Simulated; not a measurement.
# EuH3Pd: which magnetic order is lowest

Aim: find out whether EuH3Pd carries moments, and which collinear order costs least.

Method: PBE with U = 6 eV on Eu f; plane-wave spin-polarised DFT, collinear, default PAW files, self-consistent single point.

## 1. Starting point

The structure is cubic, space group Pm-3m (No. 221). Conventional cell: a = 3.800 Å, b = 3.800 Å, c = 3.800 Å, α = 90.00°, β = 90.00°, γ = 90.00°. Nearest to Eu lie 12 H at 2.69 Å. H has 2 Pd at 1.90 Å and 4 Eu at 2.69 Å and 8 H at 2.69 Å nearest. Nearest to Pd lie 6 H at 1.90 Å. Farther neighbours are not listed.

## 2. Start 1: ferro +

A self-consistent run from these starting moments shows which magnetic state they lead to.

All moments start parallel, the simplest order.

The input, input.yaml:

```yaml
crystal:
  lattice:
    - [3.8001, 0.0, 0.0]
    - [0.0, 3.8001, 0.0]
    - [0.0, 0.0, 3.8001]
  atoms:
    - { symbol: Eu, position: [0.5, 0.5, 0.5], spin: 7.0 }
    - { symbol: H, position: [0.5, 0.0, 0.0] }
    - { symbol: H, position: [0.0, 0.5, 0.0] }
    - { symbol: H, position: [0.0, 0.0, 0.5] }
    - { symbol: Pd, position: [0.0, 0.0, 0.0] }
magnetization:
  spin_polarized: true
kpoints:
  mp_grid: { grid: [10, 10, 10] }
hamiltonian:
  xc: pbe
  hubbard:
    sites: [{ species: Eu, l: f, u_eff: 6.0 }]
    projectors: ortho-atomic
scf:
  occupations: { method: fermi_dirac, width: 0.15 }
  lower_state_search: "off"
checkpoint:
  write: ground.run
  compress: false
  write_wavefunctions: false
  write_every: 100000
```

Command:

```console
> dft run input.yaml --threads 4 --pin off --max-ram 8192MiB --backend cpu --events-out ev --progress --plain --runs-dir out
```

Numbers of over 12 decimals in the logs are rounded to 6 here.

What it wrote:

```text
Engine: dft, aarch64-unknown-linux-gnu
Pseudopotentials: kind: paw
Pseudopotential: Eu, paw, valence charge 17, recommended cutoff 420 eV (normal), Eu.paw
Pseudopotential: H, paw, valence charge 1, recommended cutoff 420 eV (normal), H.paw
Pseudopotential: Pd, paw, valence charge 18, recommended cutoff 420 eV (normal), Pd.paw
Functional definition: PBE
  parameter kappa = 0.804
  parameter beta = 0.066725
  exchange = pbe_x(kappa = kappa, mu = beta*pi^2/3)
  correlation = pbe_c(beta = beta)
Crystal: 5 atoms, lattice volume = 54.876 Å³
Basis set: ecut = 420 eV, 1045 PW (Γ)
Bands: 28, of which v1, the nominal top of the filled ones, is band 19 counted from 1 (18 counted from 0)
Symmetry: 48 space group operations
Space group: Pm-3m (ITA 221), of the structure as read, at distance tolerance 3.8e-5 Å
Magnetic group: BNS 221.92 (UNI 1594), of the structure as read, at distance tolerance 3.8e-5 Å
k-points: 56 of 1000
Non-local potential: Eu, projectors of the file, l = 0: 3, l = 1: 2, l = 2: 2, l = 3: 3
Non-local potential: H, projectors of the file, l = 0: 2, l = 1: 1
Non-local potential: Pd, projectors of the file, l = 0: 2, l = 1: 2, l = 2: 2, l = 3: 1
PAW form: soft (Blöchl's): semilocal exchange-correlation on the pseudo side does not see the compensation charge
PAW one-centre angular grid: Eu, 590 points (default); XC on 64 Gauss nodes
PAW one-centre angular grid: H, 110 points (default); XC on 64 Gauss nodes
PAW one-centre angular grid: Pd, 590 points (default); XC on 64 Gauss nodes
Initial density: superposition of atomic densities (chi_scale 0.1, normalization cell)
Starting moments: Σ|m| = 7 μB on 1 of 5 sites
Initial wavefunctions: pseudopotential atomic-orbital guess
Functional: x = pbe(κ = 0.804, μ = 0.219515), c = pbe(β = 0.066725)
SCF iter   1: F=—  HF=-15792.269250 eV  |F-HF|=—  |Δ(HF+E_count)|=         —  Δρ=2.95e-1 (↑2.95e-1 ↓2.31e-1)  dr2=3.97e1  dr2_m=2.96e1  M=7.893 μB ∫|m|=8.177 μB  β_m=1.00  ethr=3.10e-3  ⟨swp⟩=5.4  Hψ=11136  notcnv=0
preconditioner: auto → Kerker (q_TF=auto, 2.566 Å⁻¹)  [metal: Δε(μ)=0.046 eV  Ē_g=10.897 eV  σ=0.150 eV  W_gap=0.08  n_scr=18 (ndim 8)  ℏωp=26.5 eV  f_vac=0.000  D(μ)=2.27/eV (n_scr^D=18)]
spin=Collinear: Kerker preconditioning applied to the charge; magnetization (m = ρ↑ − ρ↓) channel mixes plain (no charge-response kernel on spin).
SCF iter   2: F=—  HF=-15780.656133 eV  |F-HF|=—  |Δ(HF+E_count)|=    1.16e1  Δρ=5.47e-2 (↑5.47e-2 ↓3.34e-2)  dr2=1.94e0  dr2_m=6.09e-1  M=7.184 μB ∫|m|=7.407 μB  β_m=1.00  ethr=3.10e-3  ⟨swp⟩=3.5  Hψ=8903  notcnv=0
SCF iter   3: F=—  HF=-15783.834079 eV  |F-HF|=—  |Δ(HF+E_count)|=    3.18e0  Δρ=2.54e-2 (↑2.54e-2 ↓1.58e-2)  dr2=6.08e-1  dr2_m=3.89e-2  M=7.097 μB ∫|m|=7.236 μB  β_m=1.00  ethr=3.10e-3  ⟨swp⟩=2.4  Hψ=5553  notcnv=0  defer=179
SCF iter   4: F=—  HF=-15786.564081 eV  |F-HF|=—  |Δ(HF+E_count)|=    2.73e0  Δρ=1.82e-2 (↑1.82e-2 ↓7.43e-3)  dr2=2.31e-1  dr2_m=4.21e-2  M=7.060 μB ∫|m|=7.154 μB  β_m=0.30  ethr=1.60e-3  ⟨swp⟩=3.3  Hψ=8045  notcnv=0  defer=244
SCF iter   5: F=—  HF=-15787.916261 eV  |F-HF|=—  |Δ(HF+E_count)|=    1.35e0  Δρ=5.57e-3 (↑4.44e-3 ↓5.57e-3)  dr2=2.13e-2  dr2_m=7.97e-3  M=7.073 μB ∫|m|=7.168 μB  β_m=1.00  ethr=6.07e-4  ⟨swp⟩=2.5  Hψ=5489  notcnv=0  defer=246
SCF iter   6: F=—  HF=-15788.608680 eV  |F-HF|=—  |Δ(HF+E_count)|=   6.92e-1  Δρ=2.95e-3 (↑2.14e-3 ↓2.95e-3)  dr2=1.20e-2  dr2_m=3.85e-4  M=7.076 μB ∫|m|=7.165 μB  β_m=1.00  ethr=5.61e-5  ⟨swp⟩=2.0  Hψ=5459  notcnv=0  defer=248
SCF iter   7: F=—  HF=-15789.000663 eV  |F-HF|=—  |Δ(HF+E_count)|=   3.92e-1  Δρ=2.03e-3 (↑2.03e-3 ↓1.29e-3)  dr2=1.38e-3  dr2_m=1.04e-3  M=7.074 μB ∫|m|=7.158 μB  β_m=0.30  ethr=3.16e-5  ⟨swp⟩=2.5  Hψ=5245  notcnv=0  defer=248
SCF iter   8: F=—  HF=-15789.154619 eV  |F-HF|=—  |Δ(HF+E_count)|=   1.54e-1  Δρ=2.23e-3 (↑2.23e-3 ↓1.06e-3)  dr2=8.63e-4  dr2_m=1.30e-3  M=7.073 μB ∫|m|=7.156 μB  β_m=0.30  ethr=3.64e-6  ⟨swp⟩=2.5  Hψ=5998  notcnv=0  defer=248
SCF iter   9: F=—  HF=-15789.227244 eV  |F-HF|=—  |Δ(HF+E_count)|=   7.26e-2  Δρ=1.40e-3 (↑1.40e-3 ↓1.17e-3)  dr2=1.74e-4  dr2_m=8.09e-4  M=7.073 μB ∫|m|=7.156 μB  β_m=0.30  ethr=2.27e-6  ⟨swp⟩=2.1  Hψ=4545  notcnv=0  defer=248
Mixer restart at iter 9: flushing history
spin-set hold released at iteration 9 (settled: charge residual and site-moment steps within their bounds): the magnetisation degrees of freedom join the quasi-Newton model from the next iteration; the mixer history was flushed
SCF iter  10: F=—  HF=-15789.262248 eV  |F-HF|=—  |Δ(HF+E_count)|=   3.50e-2  Δρ=1.11e-3 (↑1.04e-3 ↓1.11e-3)  dr2=3.45e-5  dr2_m=5.76e-4  M=7.074 μB ∫|m|=7.156 μB  β_m=0.65  ethr=4.57e-7  ⟨swp⟩=2.5  Hψ=4818  notcnv=0  defer=248
SCF iter  11: F=—  HF=-15789.297889 eV  |F-HF|=—  |Δ(HF+E_count)|=   3.56e-2  Δρ=9.28e-4 (↑9.28e-4 ↓3.56e-4)  dr2=1.94e-4  dr2_m=1.99e-4  M=7.074 μB ∫|m|=7.155 μB  β_m=0.59  ethr=9.09e-8  ⟨swp⟩=3.5  Hψ=6931  notcnv=0  defer=250
SCF iter  12: F=—  HF=-15789.297784 eV  |F-HF|=—  |Δ(HF+E_count)|=   1.05e-4  Δρ=2.60e-4 (↑2.27e-4 ↓2.60e-4)  dr2=2.11e-6  dr2_m=2.94e-5  M=7.075 μB ∫|m|=7.156 μB  β_m=0.75  ethr=9.09e-8  ⟨swp⟩=2.1  Hψ=4981  notcnv=0  defer=250
SCF iter  13: F=—  HF=-15789.297817 eV  |F-HF|=—  |Δ(HF+E_count)|=   3.31e-5  Δρ=9.38e-5 (↑9.38e-5 ↓5.36e-5)  dr2=1.38e-6  dr2_m=2.61e-6  M=7.075 μB ∫|m|=7.156 μB  β_m=0.87  ethr=5.55e-9  ⟨swp⟩=2.4  Hψ=4833  notcnv=0  defer=250
SCF iter  14: F=—  HF=-15789.297818 eV  |F-HF|=—  |Δ(HF+E_count)|=   9.01e-7  Δρ=1.22e-5 (↑1.22e-5 ↓1.18e-5)  dr2=4.30e-7  dr2_m=2.49e-9  M=7.075 μB ∫|m|=7.156 μB  β_m=0.76  ethr=3.64e-9  ⟨swp⟩=2.1  Hψ=4425  notcnv=0  defer=250
SCF iter  15: F=-15789.297818 eV  HF=-15789.297818 eV  |F-HF|=1.33e-8  |Δ(HF+E_count)|=   4.87e-8  Δρ=4.37e-6 (↑3.73e-6 ↓4.37e-6)  dr2=4.63e-8  dr2_m=4.53e-10  M=7.075 μB ∫|m|=7.156 μB  ethr=2.63e-10  ⟨swp⟩=6.0  Hψ=13012  notcnv=0
SCF 1 converged in 15 iterations: F = -15789.297818 eV  dr2 = 4.63e-8
  greatest PAW one-centre occupation: 1.000 electrons in one spin orbital (limit 2), on the Eu atom at site 0 (counted from 0), in its partial waves of l = 0
SCF converged after 15 iterations
Magnetization: 7.0752 μB (22.5376 up, 15.4624 down)
Absolute magnetization: 7.1592 μB (∫|ρ↑−ρ↓|, with the PAW one-centre terms)
Spin contamination: 0.0396 ħ² per cell (⟨S²⟩ above its minimum at these occupations)
Per-site moments (μB) at R_I (Å): [(6.808200, 1.108419), (-0.00854707, 0.783770625), (-0.00854707, 0.783770625), (-0.00854707, 0.783770625), (0.00141457, 0.783770625)]
Free energy (F): -15789.297818 eV
Harris-Foulkes:  -15789.297818 eV  (|F-HF|=1.33e-8)
Internal energy: -15789.239006 eV  (E = F + TS)
E sigma→0 (E₀):  -15789.268412 eV
Entropy (-TS):   -0.058811 eV (-11.762 meV/atom)
Fermi energy:    13.446119 eV
--- Per-component energies (eV) ---
  E_band       = -231.830770
  E_kinetic    = 905.607619
  E_local      = -4188.737437  (includes V_loc(G=0)·N_el)
  E_nonlocal   = 701.087015
  E_hartree    = 1690.015192
  E_xc         = -373.912753
  E_vxc        = -450.936364  (∫ρ·V_xc dr)
  E_hubbard    = 0.176564  (on-site DFT+U / exact-exchange correction)
  E_vhub       = -20.537740  (the Hubbard potential's part of the band-sum identity)
  E_paw        = -10143.379975  (= ΣΔE_a)
  E_vpaw       = -558.341730  (= ΣTr[D̂ρ^β])
  E_aug_tail   = -0.003038  (compensation charges beyond the density's cutoff)
  E_ewald      = -4380.092194
  E_smearing   = -0.058811  (= −TS)
  E_closure    = 0.000000  (closes the sum)
  Σ components = -15789.297818   (vs F -15789.297818, Δ=0.00e0)
Occupation matrices written to <dir>
```

It took 3.6 s on 4 threads of Arm Neoverse V2, shared host; peak memory 0.46 GiB.

Site moment by atom:

```
atom  site moment (μB)
 Eu1              6.81
  H2             -0.01
  H3             -0.01
  H4             -0.01
 Pd5              0.00
```

The run ends ferromagnetic, with moments up to 6.81 μB.

## 3. Run 2 (antiferro q=(1/2,1/2,1/2) +−)

Wavevectors q are in fractions of the reciprocal vectors of the first cell as typed.

Opposed moments come next; the k mesh has the same density, so that energies compare.

This order needs a doubled cell of 10 atoms.

input.yaml, the sections that differ from step 2:

```yaml
crystal:
  lattice:
    - [7.6002, 0.0, 0.0]
    - [3.8001, 3.8001, 0.0]
    - [3.8001, 0.0, 3.8001]
  atoms:
    - { symbol: Eu, position: [0.75, 0.5, 0.5], spin: 7.0 }
    - { symbol: Eu, position: [0.25, 0.5, 0.5], spin: -7.0 }
    - { symbol: H, position: [0.25, 0.0, 0.0] }
    - { symbol: H, position: [0.75, 0.0, 0.0] }
    - { symbol: H, position: [0.75, 0.5, 0.0] }
    - { symbol: H, position: [0.25, 0.5, 0.0] }
    - { symbol: H, position: [0.75, 0.0, 0.5] }
    - { symbol: H, position: [0.25, 0.0, 0.5] }
    - { symbol: Pd, position: [0.0, 0.0, 0.0] }
    - { symbol: Pd, position: [0.5, 0.0, 0.0] }
kpoints:
  mp_grid: { grid: [5, 10, 10] }
# magnetization, hamiltonian, scf, checkpoint: as in step 2
```

What it wrote:

```text
band count auto-derived: 56, from the close of a first SCF at 55 (N_el = 76.0; filled up to band 38; 55 by the electrons, moments and atoms)
[...]
Crystal: 10 atoms, lattice volume = 109.753 Å³
Basis set: ecut = 420 eV, 2109 PW (Γ)
Bands: 55, of which v1, the nominal top of the filled ones, is band 38 counted from 1 (37 counted from 0)
Symmetry: 48 space group operations
[...]
k-points: 28 of 500
[...]
Starting moments: Σ|m| = 14 μB on 2 of 10 sites
Starting magnetic order: antiferromagnet; a translation exchanges its spin sublattices: spin-degenerate at every k-point
[...]
SCF iter   1: F=—  HF=-31584.475950 eV  |F-HF|=—  |Δ(HF+E_count)|=         —  Δρ=2.65e-1 (↑2.65e-1 ↓2.65e-1)  dr2=7.73e1  dr2_m=5.93e1  M=0.000 μB ∫|m|=15.233 μB  β_m=1.00  ethr=3.10e-3  ⟨swp⟩=5.7  Hψ=5532  notcnv=0
[...]
SCF iter   4: F=—  HF=-31572.017893 eV  |F-HF|=—  |Δ(HF+E_count)|=    5.00e0  Δρ=1.06e-2 (↑1.06e-2 ↓1.06e-2)  dr2=2.97e-1  dr2_m=4.62e-2  M=0.000 μB ∫|m|=14.085 μB  β_m=0.30  ethr=1.56e-3  ⟨swp⟩=3.1  Hψ=3096  notcnv=0  defer=144
[...]
spin-set hold released at iteration 4 (site moments contracting): the magnetisation degrees of freedom join the quasi-Newton model from the next iteration; the mixer history was flushed
SCF iter   5: F=—  HF=-31575.644015 eV  |F-HF|=—  |Δ(HF+E_count)|=    3.63e0  Δρ=5.95e-3 (↑5.95e-3 ↓5.95e-3)  dr2=5.51e-2  dr2_m=2.37e-2  M=0.000 μB ∫|m|=14.106 μB  β_m=0.65  ethr=3.90e-4  ⟨swp⟩=2.0  Hψ=2925  notcnv=0  defer=154
[...]
SCF iter  12: F=-31578.572981 eV  HF=-31578.572981 eV  |F-HF|=1.01e-8  |Δ(HF+E_count)|=   1.40e-6  Δρ=5.02e-6 (↑5.02e-6 ↓5.02e-6)  dr2=9.56e-8  dr2_m=2.20e-9  M=0.000 μB ∫|m|=14.095 μB  ethr=1.32e-10  ⟨swp⟩=13.4  Hψ=8539  notcnv=0
SCF 1, on 55 bands, converged in 12 iterations: F = -31578.572981 eV; the run's SCF on all bands comes behind
[...]
The result of the SCF on 55 bands, without forces or a stress, told ahead of the SCF on all bands, whose result is the run's:
SCF converged after 12 iterations
Magnetization: 0.0000 μB (38.0000 up, 38.0000 down)
Absolute magnetization: 14.0960 μB (∫|ρ↑−ρ↓|, with the PAW one-centre terms)
[...]
Per-site moments (μB) at R_I (Å): [(6.798583, 1.108419), (-6.798583, 1.108419), (1.3106008487678462e-16, 0.783770625), (-6.4578695490867e-17, 0.783771), (1.0979441104590982e-15, 0.783770625), (-1.191238341196372e-15, 0.783770625), (-6.572888295258821e-16, 0.783770625), (6.20803217435919e-16, 0.783770625), (-3.561406314226967e-16, 0.783770625), (2.623804940153173e-16, 0.783771)]
Free energy (F): -31578.572981 eV
[...]
Internal energy: -31578.453986 eV  (E = F + TS)
E sigma→0 (E₀):  -31578.513483 eV
Entropy (-TS):   -0.118995 eV (-11.899 meV/atom)
Fermi energy:    13.464599 eV
[...]
--- Band table (eV; the first three rows and the last of 56) ---
  k-point 0 ↑: bands = [... 34 lower, 11.3641, 11.3641, 11.3641, 14.6392, 14.6530, 14.6530, 18.2368, 18.2368, ... 13 higher]
  k-point 1 ↑: bands = [... 34 lower, 11.3708, 11.3764, 11.3764, 14.4167, 14.6364, 14.9341, 17.5345, 17.5345, ... 13 higher]
  k-point 2 ↑: bands = [... 34 lower, 11.4071, 11.4101, 11.4101, 13.5805, 14.5855, 15.8558, 16.6613, 16.6613, ... 13 higher]
  k-point 27 ↓: bands = [... 34 lower, 11.5026, 12.1594, 12.3856, 12.6324, 13.3165, 15.2888, 15.8466, 15.8542, ... 13 higher]
Bands: 56, of which v1, the nominal top of the filled ones, is band 38 counted from 1 (37 counted from 0)
[...]
Starting moments: Σ|m| = 14 μB on 2 of 10 sites; this step starts from the density that it was given
iter 1 solved again at ethr=1.55e-8 eV; its pass at ethr=3.10e-3 eV (dr2=1.18e-5 eV) is discarded
[...]
SCF iter   2: F=-31578.572981 eV  HF=-31578.572981 eV  |F-HF|=1.03e-9  |Δ(HF+E_count)|=   1.20e-8  Δρ=4.01e-6 (↑4.01e-6 ↓4.01e-6)  dr2=6.72e-8  dr2_m=1.16e-9  M=0.000 μB ∫|m|=14.095 μB  ethr=1.27e-10  ⟨swp⟩=9.8  Hψ=5735  notcnv=0
SCF 2 converged in 2 iterations: F = -31578.572981 eV  dr2 = 6.72e-8
SCF converged after 14 iterations (12 of them on 55 bands)
Magnetization: 0.0000 μB (38.0000 up, 38.0000 down)
Absolute magnetization: 14.0960 μB (∫|ρ↑−ρ↓|, with the PAW one-centre terms)
[...]
Per-site moments (μB) at R_I (Å): [(6.798582, 1.108419), (-6.798582, 1.108419), (5.10105397074126e-17, 0.783770625), (6.536899192751168e-17, 0.783771), (5.296662566638907e-16, 0.783770625), (-5.310487181157297e-16, 0.783770625), (-1.1759141019252914e-16, 0.783770625), (1.913077520507981e-16, 0.783770625), (-3.3933872780186304e-16, 0.783770625), (3.1501406820013227e-16, 0.783771)]
Free energy (F): -31578.572981 eV
[...]
Internal energy: -31578.453986 eV  (E = F + TS)
E sigma→0 (E₀):  -31578.513483 eV
Entropy (-TS):   -0.118995 eV (-11.899 meV/atom)
Fermi energy:    13.464609 eV
[...]
--- Band table (eV; the first three rows and the last of 56) ---
  k-point 0 ↑: bands = [... 34 lower, 11.3641, 11.3641, 11.3641, 14.6393, 14.6530, 14.6530, 18.2368, 18.2368, ... 14 higher]
  k-point 1 ↑: bands = [... 34 lower, 11.3708, 11.3764, 11.3764, 14.4167, 14.6364, 14.9341, 17.5345, 17.5345, ... 14 higher]
  k-point 2 ↑: bands = [... 34 lower, 11.4072, 11.4101, 11.4101, 13.5805, 14.5855, 15.8558, 16.6613, 16.6613, ... 14 higher]
  k-point 27 ↓: bands = [... 34 lower, 11.5027, 12.1595, 12.3856, 12.6324, 13.3165, 15.2889, 15.8466, 15.8542, ... 14 higher]
Occupation matrices written to <dir>
```

It took 5.4 s on 4 threads; peak memory 0.67 GiB; 20 s of CPU time.

Site moment by atom:

```
atom  site moment (μB)
 Eu1              6.80
 Eu2             -6.80
  H3              0.00
  H4              0.00
  H5              0.00
  H6              0.00
  H7              0.00
  H8              0.00
 Pd9              0.00
Pd10              0.00
```

The run ends antiferromagnetic, with moments up to 6.80 μB, 2.27 meV an atom above the first run in free energy.

[end of part 1 of 2]

[Logs and program files are shortened in this print: banners, set-up blocks, solver, clock and traceback lines can be left out without a mark of their own.]

[Logs are printed without paths, hosts, clocks, repeated set-up lines and the standing remarks that a program may print on its own settings, such as how far it seeks lower states.]

[Hosts, paths, dates, database ids (printed as entryN), source tags and the programs' standing remarks are cut or masked in the printed files.]

[Where a cell is said to come from a database of computed structures, the database is the Materials Project.]
